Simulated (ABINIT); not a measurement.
## Ca2Ge (Fm-3m): G0W0 in ABINIT against the wavefunction cutoff in GW

Aim: move the wavefunction cutoff in GW of a G0W0 run on Ca2Ge (Fm-3m) over a wide range.

Main program and level: ABINIT 10.8.3; LDA and many-body steps on it, plane waves.

## 1. The starting structure

The structure is cubic, space group Fm-3m (No. 225). The conventional cell has a = 7.187 Å, b = 7.187 Å, c = 7.187 Å, α = 90.00°, β = 90.00°, γ = 90.00°. Nearest to Ca lie 4 Ge at 3.11 Å. Nearest to Ge lie 8 Ca at 3.11 Å. Farther neighbours are not listed.

The cell and positions are those that the Materials Project relaxed with its own functionals (PBE, PBE+U or r2SCAN), kept fixed.

## 2. Screening, 2×2×2 mesh, 55 bands, screening to 106.1 eV

This step: ABINIT 10.8.3; RPA screening on LDA, plane waves, norm-conserving pseudopotentials.

The RPA dielectric matrix is built and inverted for each q.

Input file run.abi:

```
acell 3*1.0 Angstrom
rprim 
  -0.000000000000 3.593705330000 3.593705330000
  3.593705330000 -0.000000000000 3.593705330000
  3.593705330000 3.593705330000 -0.000000000000
ntypat 2
znucl 20 32
natom 3
typat 1 1 2
xred 
  0.750000000000 0.750000000000 0.750000000000
  0.250000000000 0.250000000000 0.250000000000
  0.000000000000 0.000000000000 0.000000000000
pp_dirpath "pseudos"
pseudos "Ca.upf, Ge.upf"
ecut 35
ngkpt 2 2 2
nshiftk 1
shiftk 0 0 0
kptopt 1
chksymbreak 0
istwfk *1
occopt 1
irdwfk 1
optdriver 3
nband 55
ecuteps 3.9
inclvkb 2
awtr 1
symchi 1
ecutwfn 10.5
indata_prefix "in"
outdata_prefix "out"
tmpdata_prefix "tmp"
```

Command:

```bash
OMP_NUM_THREADS=1 mpirun -n 4 abinit run.abi > log
```

Log:

```text
.Version 10.8.3 of ABINIT. v10.8.2 released Aug 2026.

 Symmetries : space group Fm -3 m (#225); Bravais cF (face-center cubic)
[... echo of the input left out ...]
== DATASET  1 ==================================================================
-   mpi_nproc: 4, omp_nthreads: 1 (-1 if OMP is not activated)

--- !DatasetInfo
iteration_state: {dtset: 1, }
dimensions: {natom: 3, nkpt: 3, mband: 55, nsppol: 1, nspinor: 1, nspden: 1, mpw: 1034, }
cutoff_energies: {ecut:  10.5, pawecutdg:  -1.0, }
electrons: {nelect:   3.40000000E+01, charge:   0.00000000E+00, occopt:   1.00000000E+00, tsmear:   1.00000000E-02, }

 SCREENING: Calculation of the susceptibility and dielectric matrices

 Based on a program developped by R.W. Godby, V. Olevano, G. Onida, and L. Reining.
 Incorporated in ABINIT by V. Olevano, G.-M. Rignanese, and M. Torrent.
.Using double precision arithmetic ; gwpc =  8

[... cell and pseudopotentials left out ...]
--------------------------------------------------------------------------------

 ==== K-mesh for the wavefunctions ====
 Number of points in the irreducible wedge :     3
[... list of points left out ...]
 Together with 48 symmetry operations and time-reversal symmetry
 yields     8 points in the full Brillouin Zone.

 ==== Q-mesh for the screening function ====
 Number of points in the irreducible wedge :     3
[... list of points left out ...]
 Together with 48 symmetry operations and time-reversal symmetry
 yields     8 points in the full Brillouin Zone.

 setmesh: FFT mesh size selected  =    24x   24x   24
          total number of points  =        13824

 vcoul_init : cutoff-mode = AUXILIARY_FUNCTION
 q-points for optical limit:   1
     1)      0.000010    0.000020    0.000030

- screening: taking advantage of time-reversal symmetry
- Maximum band index for partially occupied states nbvw = 17
- Remaining bands to be divided among processors   nbcw = 38
- Number of bands treated by each node ~9

 Number of electrons calculated from density =   32.3156; Expected =   34.0000
 average of density, n =  0.051589
 r_s =    1.6664
 omega_plasma =   21.9096 [eV]

 calculating chi0 at frequencies [eV] :
  1    0.000000E+00    0.000000E+00
  2    0.000000E+00    2.190962E+01

--------------------------------------------------------------------------------
  q-point number  1        q = ( 0.000000, 0.000000, 0.000000) [r.l.u.]
--------------------------------------------------------------------------------
[... chi0 elements left out ...]
 For q-point:  0.000010 0.000020 0.000030
  dielectric constant =  61.5040
  dielectric constant without local fields =  81.6343

  Average fulfillment of the sum rule on Im[epsilon] for q-point    1 :     39.77  [%]
[... wings left out ...]
  q-point number  2        q = ( 0.500000, 0.000000, 0.000000) [r.l.u.]
--------------------------------------------------------------------------------
[... chi0 elements left out ...]
  Average fulfillment of the sum rule on Im[epsilon] for q-point    2 :     48.01  [%]

 [... 1 further q-points ...]
```

Wall time 3.4 s (4 MPI ranks of Arm Neoverse V1, shared host); peak memory 0.33 GiB; 13 s of CPU time.

Numbers from this step:

| Property | Result |
| --- | --- |
| ε∞ with local fields, on this mesh, along the program's q direction | 61.50 |
| the same without local fields | 81.63 |
| plasma frequency | 21.91 eV |
| plane waves in the screening matrix | 259 |

Local fields lower ε∞ by 25 %. On a Γ-centred mesh this coarse the value itself is usually too large, while a short band sum pulls it down.

## 3. 10.5 Ha

This step: G0W0 on LDA, plane waves, norm-conserving pseudopotentials.

run.abi: that of step 2 with these lines changed.

```diff
@@ -24,8 +24,17 @@
 irdwfk 1
-optdriver 3
+optdriver 4
 nband 55
+gwcalctyp 0
+ecutsigx 10.5
+symsigma 1
+nkptgw 2
+kptgw 
+  0.5000000000 0.5000000000 0.0000000000
+  0.0000000000 0.0000000000 0.0000000000
+bdgw 
+  16 19
+  15 20
 ecuteps 3.9
-inclvkb 2
-awtr 1
-symchi 1
+irdscr 1
+ppmodel 1
 ecutwfn 10.5
```

Log:

```text
.Version 10.8.3 of ABINIT. v10.8.2 released Aug 2026.

 Symmetries : space group Fm -3 m (#225); Bravais cF (face-center cubic)
[... echo of the input left out ...]
== DATASET  1 ==================================================================
-   mpi_nproc: 4, omp_nthreads: 1 (-1 if OMP is not activated)

--- !DatasetInfo
iteration_state: {dtset: 1, }
dimensions: {natom: 3, nkpt: 3, mband: 55, nsppol: 1, nspinor: 1, nspden: 1, mpw: 1034, }
cutoff_energies: {ecut:  10.5, pawecutdg:  -1.0, }
electrons: {nelect:   3.40000000E+01, charge:   0.00000000E+00, occopt:   1.00000000E+00, tsmear:   1.00000000E-02, }

 SIGMA: Calculation of the GW corrections

 Based on a program developped by R.W. Godby, V. Olevano, G. Onida, and L. Reining.
 Incorporated in ABINIT by V. Olevano, G.-M. Rignanese, and M. Torrent.
.Using double precision arithmetic ; gwpc =  8

[... cell and pseudopotentials left out ...]
--------------------------------------------------------------------------------

 ==== K-mesh for the wavefunctions ====
 Number of points in the irreducible wedge :     3
[... list of points left out ...]
 Together with 48 symmetry operations and time-reversal symmetry
 yields     8 points in the full Brillouin Zone.

 ==== Q-mesh for screening function ====
 Number of points in the irreducible wedge :     3
[... list of points left out ...]
 Together with 48 symmetry operations and time-reversal symmetry
 yields     8 points in the full Brillouin Zone.

 vcoul_init : cutoff-mode = AUXILIARY_FUNCTION
 q-points for optical limit:   1
     1)      0.000010    0.000020    0.000030
 setmesh: FFT mesh size selected  =    27x   27x   27
          total number of points  =        19683

 Number of electrons calculated from density =   32.3156; Expected =   34.0000
 average of density, n =  0.051589
 r_s =    1.6664
 omega_plasma =   21.9096 [eV]

 === KS Band Gaps ===
  >>>> For spin  1
   Minimum direct gap =   0.5482 [eV], located at k-point      :   0.5000  0.5000  0.0000
   Fundamental gap    =   0.5482 [eV], Top of valence bands at :   0.5000  0.5000  0.0000
                                       Bottom of conduction at :   0.5000  0.5000  0.0000
 SIGMA fundamental parameters:
 PLASMON POLE MODEL  1
 number of plane-waves for SigmaX                  965
 number of plane-waves for SigmaC and W            259
 number of plane-waves for wavefunctions           965
 number of bands                                    55
 number of independent spin polarizations            1
 number of spinorial components                      1
 number of k-points in IBZ                           3
 number of q-points in IBZ                           3
 number of symmetry operations                      48
 number of k-points in BZ                            8
 number of q-points in BZ                            8
 number of frequencies for dSigma/dE                 9
 frequency step for dSigma/dE [eV]                0.25
 number of omega for Sigma on real axis              0
 max omega for Sigma on real axis  [eV]           0.00
 zcut for avoiding poles [eV]                     0.10

 EPSILON^-1 parameters (SCR file):
 dimension of the eps^-1 matrix on file            259
 dimension of the eps^-1 matrix used               259
 number of plane-waves for wavefunctions           965
 number of bands                                    55
 number of q-points in IBZ                           3
 number of frequencies                               2
 number of real frequencies                          1
 number of imag frequencies                          1

 matrix elements of self-energy operator (all in [eV])

 Perturbative Calculation

--- !SelfEnergy_ee
iteration_state: {dtset: 1, }
kpoint     : [   0.500,    0.500,    0.000, ]
spin       : 1
KS_gap     :    0.548
QP_gap     :    1.080
Delta_QP_KS:    0.532
data: !SigmaeeData |
     Band     E0 <VxcDFT>   SigX SigC(E0)      Z dSigC/dE  Sig(E)    E-E0       E
       16   3.440 -10.866 -12.333   1.791   0.772  -0.295 -10.616   0.250   3.689
       17   3.440 -10.866 -12.333   1.791   0.772  -0.295 -10.616   0.250   3.689
       18   3.988  -8.132  -3.764  -3.374   0.786  -0.272  -7.350   0.781   4.769
       19   5.084 -10.507  -4.980  -3.769   0.778  -0.286  -9.140   1.367   6.451

--- !SelfEnergy_ee
iteration_state: {dtset: 1, }
kpoint     : [   0.000,    0.000,    0.000, ]
spin       : 1
KS_gap     :    1.561
QP_gap     :    1.851
Delta_QP_KS:    0.289
data: !SigmaeeData |
     Band     E0 <VxcDFT>   SigX SigC(E0)      Z dSigC/dE  Sig(E)    E-E0       E
       15   3.044 -11.005 -11.912   1.571   0.771  -0.297 -10.493   0.512   3.556
       16   3.044 -11.005 -11.912   1.571   0.771  -0.297 -10.493   0.512   3.556
       17   3.044 -11.005 -11.912   1.571   0.771  -0.297 -10.493   0.512   3.556
       18   4.606  -9.329  -4.920  -3.390   0.786  -0.272  -8.528   0.801   5.407
       19   5.251 -11.507  -5.454  -3.906   0.774  -0.293  -9.846   1.661   6.912
       20   5.251 -11.507  -5.454  -3.906   0.774  -0.293  -9.846   1.661   6.912

== END DATASET(S) ==============================================================
================================================================================

 -outvars: echo values of variables after computation  --------
           etotal      0.0000000000E+00
            nband          55
             nkpt           3
          spgroup         225
 [... the other variables as echoed above ...]

 Calculation completed.
```

Wall time 4 s (4 MPI ranks); peak memory 0.35 GiB; 16 s of CPU time.

This step gave:

```yaml
g0w0_gap_on_the_points_computed: 1.08 eV
starting_gap_on_the_mesh: 0.5483 eV
k_of_the_valence_top: 0.5, 0.5, 0
k_of_the_conduction_bottom: 0.5, 0.5, 0
z_at_the_valence_top: 0.772
z_at_the_conduction_bottom: 0.786
least_direct_g0w0_gap_on_the_computed_points: 1.08 eV
```

## 4. Screening, 2×2×2 mesh, 55 bands, screening to 106.1 eV

This step: RPA screening on LDA, plane waves, norm-conserving pseudopotentials.

run.abi: that of step 3 with these lines changed.

```diff
@@ -24,18 +24,9 @@
 irdwfk 1
-optdriver 4
+optdriver 3
 nband 55
-gwcalctyp 0
-ecutsigx 10.5
-symsigma 1
-nkptgw 2
-kptgw 
-  0.5000000000 0.5000000000 0.0000000000
-  0.0000000000 0.0000000000 0.0000000000
-bdgw 
-  16 19
-  15 20
 ecuteps 3.9
-irdscr 1
-ppmodel 1
-ecutwfn 10.5
+inclvkb 2
+awtr 1
+symchi 1
+ecutwfn 17.5
 indata_prefix "in"
```

Log:

```text
.Version 10.8.3 of ABINIT. v10.8.2 released Aug 2026.

 Symmetries : space group Fm -3 m (#225); Bravais cF (face-center cubic)
[... echo of the input left out ...]
== DATASET  1 ==================================================================
-   mpi_nproc: 4, omp_nthreads: 1 (-1 if OMP is not activated)

--- !DatasetInfo
iteration_state: {dtset: 1, }
dimensions: {natom: 3, nkpt: 3, mband: 55, nsppol: 1, nspinor: 1, nspden: 1, mpw: 2200, }
cutoff_energies: {ecut:  17.5, pawecutdg:  -1.0, }
electrons: {nelect:   3.40000000E+01, charge:   0.00000000E+00, occopt:   1.00000000E+00, tsmear:   1.00000000E-02, }

 SCREENING: Calculation of the susceptibility and dielectric matrices

 Based on a program developped by R.W. Godby, V. Olevano, G. Onida, and L. Reining.
 Incorporated in ABINIT by V. Olevano, G.-M. Rignanese, and M. Torrent.
.Using double precision arithmetic ; gwpc =  8

[... cell and pseudopotentials left out ...]
--------------------------------------------------------------------------------

 ==== K-mesh for the wavefunctions ====
 Number of points in the irreducible wedge :     3
[... list of points left out ...]
 Together with 48 symmetry operations and time-reversal symmetry
 yields     8 points in the full Brillouin Zone.

 ==== Q-mesh for the screening function ====
 Number of points in the irreducible wedge :     3
[... list of points left out ...]
 Together with 48 symmetry operations and time-reversal symmetry
 yields     8 points in the full Brillouin Zone.

 setmesh: FFT mesh size selected  =    27x   27x   27
          total number of points  =        19683

 vcoul_init : cutoff-mode = AUXILIARY_FUNCTION
 q-points for optical limit:   1
     1)      0.000010    0.000020    0.000030

- screening: taking advantage of time-reversal symmetry
- Maximum band index for partially occupied states nbvw = 17
- Remaining bands to be divided among processors   nbcw = 38
- Number of bands treated by each node ~9

 Number of electrons calculated from density =   33.8139; Expected =   34.0000
 average of density, n =  0.053981
 r_s =    1.6414
 omega_plasma =   22.4118 [eV]

 calculating chi0 at frequencies [eV] :
  1    0.000000E+00    0.000000E+00
  2    0.000000E+00    2.241177E+01

--------------------------------------------------------------------------------
  q-point number  1        q = ( 0.000000, 0.000000, 0.000000) [r.l.u.]
--------------------------------------------------------------------------------
[... chi0 elements left out ...]
 For q-point:  0.000010 0.000020 0.000030
  dielectric constant =  63.9707
  dielectric constant without local fields =  84.9221

  Average fulfillment of the sum rule on Im[epsilon] for q-point    1 :     38.42  [%]
[... wings left out ...]
  q-point number  2        q = ( 0.500000, 0.000000, 0.000000) [r.l.u.]
--------------------------------------------------------------------------------
[... chi0 elements left out ...]
  Average fulfillment of the sum rule on Im[epsilon] for q-point    2 :     45.63  [%]

 [... 1 further q-points ...]
```

It took 3.9 s on 4 MPI ranks; peak memory 0.4 GiB.

Numbers from this step:

| Quantity | Value |
| --- | --- |
| ε∞ with local fields, on this mesh, along the program's q direction | 63.97 |
| the same without local fields | 84.92 |
| plasma frequency | 22.41 eV |
| plane waves in the screening matrix | 259 |

## 5. 17.5 Ha

The self-energy is evaluated for the states that the input lists, and the levels follow from it, in one-shot runs by the linearised quasiparticle equation.

This step: G0W0 on LDA, plane waves, norm-conserving pseudopotentials.

run.abi: that of step 4 with these lines changed.

```diff
@@ -24,8 +24,17 @@
 irdwfk 1
-optdriver 3
+optdriver 4
 nband 55
+gwcalctyp 0
+ecutsigx 17.5
+symsigma 1
+nkptgw 2
+kptgw 
+  0.5000000000 0.5000000000 0.0000000000
+  0.0000000000 0.0000000000 0.0000000000
+bdgw 
+  16 19
+  15 20
 ecuteps 3.9
-inclvkb 2
-awtr 1
-symchi 1
+irdscr 1
+ppmodel 1
 ecutwfn 17.5
```

Log:

```text
.Version 10.8.3 of ABINIT. v10.8.2 released Aug 2026.

 Symmetries : space group Fm -3 m (#225); Bravais cF (face-center cubic)
[... echo of the input left out ...]
== DATASET  1 ==================================================================
-   mpi_nproc: 4, omp_nthreads: 1 (-1 if OMP is not activated)

--- !DatasetInfo
iteration_state: {dtset: 1, }
dimensions: {natom: 3, nkpt: 3, mband: 55, nsppol: 1, nspinor: 1, nspden: 1, mpw: 2200, }
cutoff_energies: {ecut:  17.5, pawecutdg:  -1.0, }
electrons: {nelect:   3.40000000E+01, charge:   0.00000000E+00, occopt:   1.00000000E+00, tsmear:   1.00000000E-02, }

 SIGMA: Calculation of the GW corrections

 Based on a program developped by R.W. Godby, V. Olevano, G. Onida, and L. Reining.
 Incorporated in ABINIT by V. Olevano, G.-M. Rignanese, and M. Torrent.
.Using double precision arithmetic ; gwpc =  8

[... cell and pseudopotentials left out ...]
--------------------------------------------------------------------------------

 ==== K-mesh for the wavefunctions ====
 Number of points in the irreducible wedge :     3
[... list of points left out ...]
 Together with 48 symmetry operations and time-reversal symmetry
 yields     8 points in the full Brillouin Zone.

 ==== Q-mesh for screening function ====
 Number of points in the irreducible wedge :     3
[... list of points left out ...]
 Together with 48 symmetry operations and time-reversal symmetry
 yields     8 points in the full Brillouin Zone.

 vcoul_init : cutoff-mode = AUXILIARY_FUNCTION
 q-points for optical limit:   1
     1)      0.000010    0.000020    0.000030
 setmesh: FFT mesh size selected  =    40x   40x   40
          total number of points  =        64000

 Number of electrons calculated from density =   33.8139; Expected =   34.0000
[...]
number of omega for Sigma on real axis              0
 max omega for Sigma on real axis  [eV]           0.00
 zcut for avoiding poles [eV]                     0.10

 EPSILON^-1 parameters (SCR file):
 dimension of the eps^-1 matrix on file            259
 dimension of the eps^-1 matrix used               259
 number of plane-waves for wavefunctions          2133
 number of bands                                    55
 number of q-points in IBZ                           3
 number of frequencies                               2
 number of real frequencies                          1
 number of imag frequencies                          1

 matrix elements of self-energy operator (all in [eV])

 Perturbative Calculation

--- !SelfEnergy_ee
iteration_state: {dtset: 1, }
kpoint     : [   0.500,    0.500,    0.000, ]
spin       : 1
KS_gap     :    0.548
QP_gap     :    1.149
Delta_QP_KS:    0.601
data: !SigmaeeData |
     Band     E0 <VxcDFT>   SigX SigC(E0)      Z dSigC/dE  Sig(E)    E-E0       E
       16   3.440 -10.721 -12.366   1.776   0.773  -0.294 -10.619   0.102   3.542
       17   3.440 -10.721 -12.366   1.776   0.773  -0.294 -10.619   0.102   3.542
       18   3.988  -8.170  -3.871  -3.405   0.786  -0.273  -7.467   0.703   4.691
[...]
--- !SelfEnergy_ee
iteration_state: {dtset: 1, }
kpoint     : [   0.000,    0.000,    0.000, ]
spin       : 1
KS_gap     :    1.561
QP_gap     :    1.846
Delta_QP_KS:    0.284
data: !SigmaeeData |
     Band     E0 <VxcDFT>   SigX SigC(E0)      Z dSigC/dE  Sig(E)    E-E0       E
[...]
19   5.251 -11.812  -5.720  -4.006   0.771  -0.297 -10.204   1.607   6.859
       20   5.251 -11.812  -5.720  -4.006   0.771  -0.297 -10.204   1.607   6.859

== END DATASET(S) ==============================================================
================================================================================

 -outvars: echo values of variables after computation  --------
           etotal      0.0000000000E+00
            nband          55
             nkpt           3
          spgroup         225
 [... the other variables as echoed above ...]

 Calculation completed.
```

It took 4.3 s on 4 MPI ranks; peak memory 0.46 GiB; 17 s of CPU time.

Numbers from this step:

```
G0W0 gap on the points computed              : 1.149 eV
starting gap on the mesh                     : 0.5483 eV
k of the valence top                         : 0.5, 0.5, 0
k of the conduction bottom                   : 0.5, 0.5, 0
Z at the valence top                         : 0.773
Z at the conduction bottom                   : 0.786
least direct G0W0 gap on the computed points : 1.149 eV
```

The gap on the mesh goes from 0.55 eV to 1.15 eV, a correction of +0.60 eV.

(Part 1 of 2 ends here.)

[Paths, hosts, dates, memory and timing lines, banners, echoed tables and standing remarks are left out of the program output.]

[Logs are printed without paths, hosts, clocks, repeated set-up lines and the standing remarks that a program may print on its own settings, such as how far it seeks lower states.]

[Runs of the session that timed out or met a known fault of the program may be left out.]

[Hosts, paths, dates, database ids (printed as entryN), source tags and the programs' standing remarks are cut or masked in the printed files.]

[G0W0 gaps are taken among the corrected bands and points alone; a level outside them can change the order at an edge.]

[Where the unnamed code stands beside ABINIT at settings called matched, ABINIT's density can come from a denser mesh and the files from another edition; pairs whose starting gaps differed by over 0.03 eV were left out, so agreement reads better than it is.]
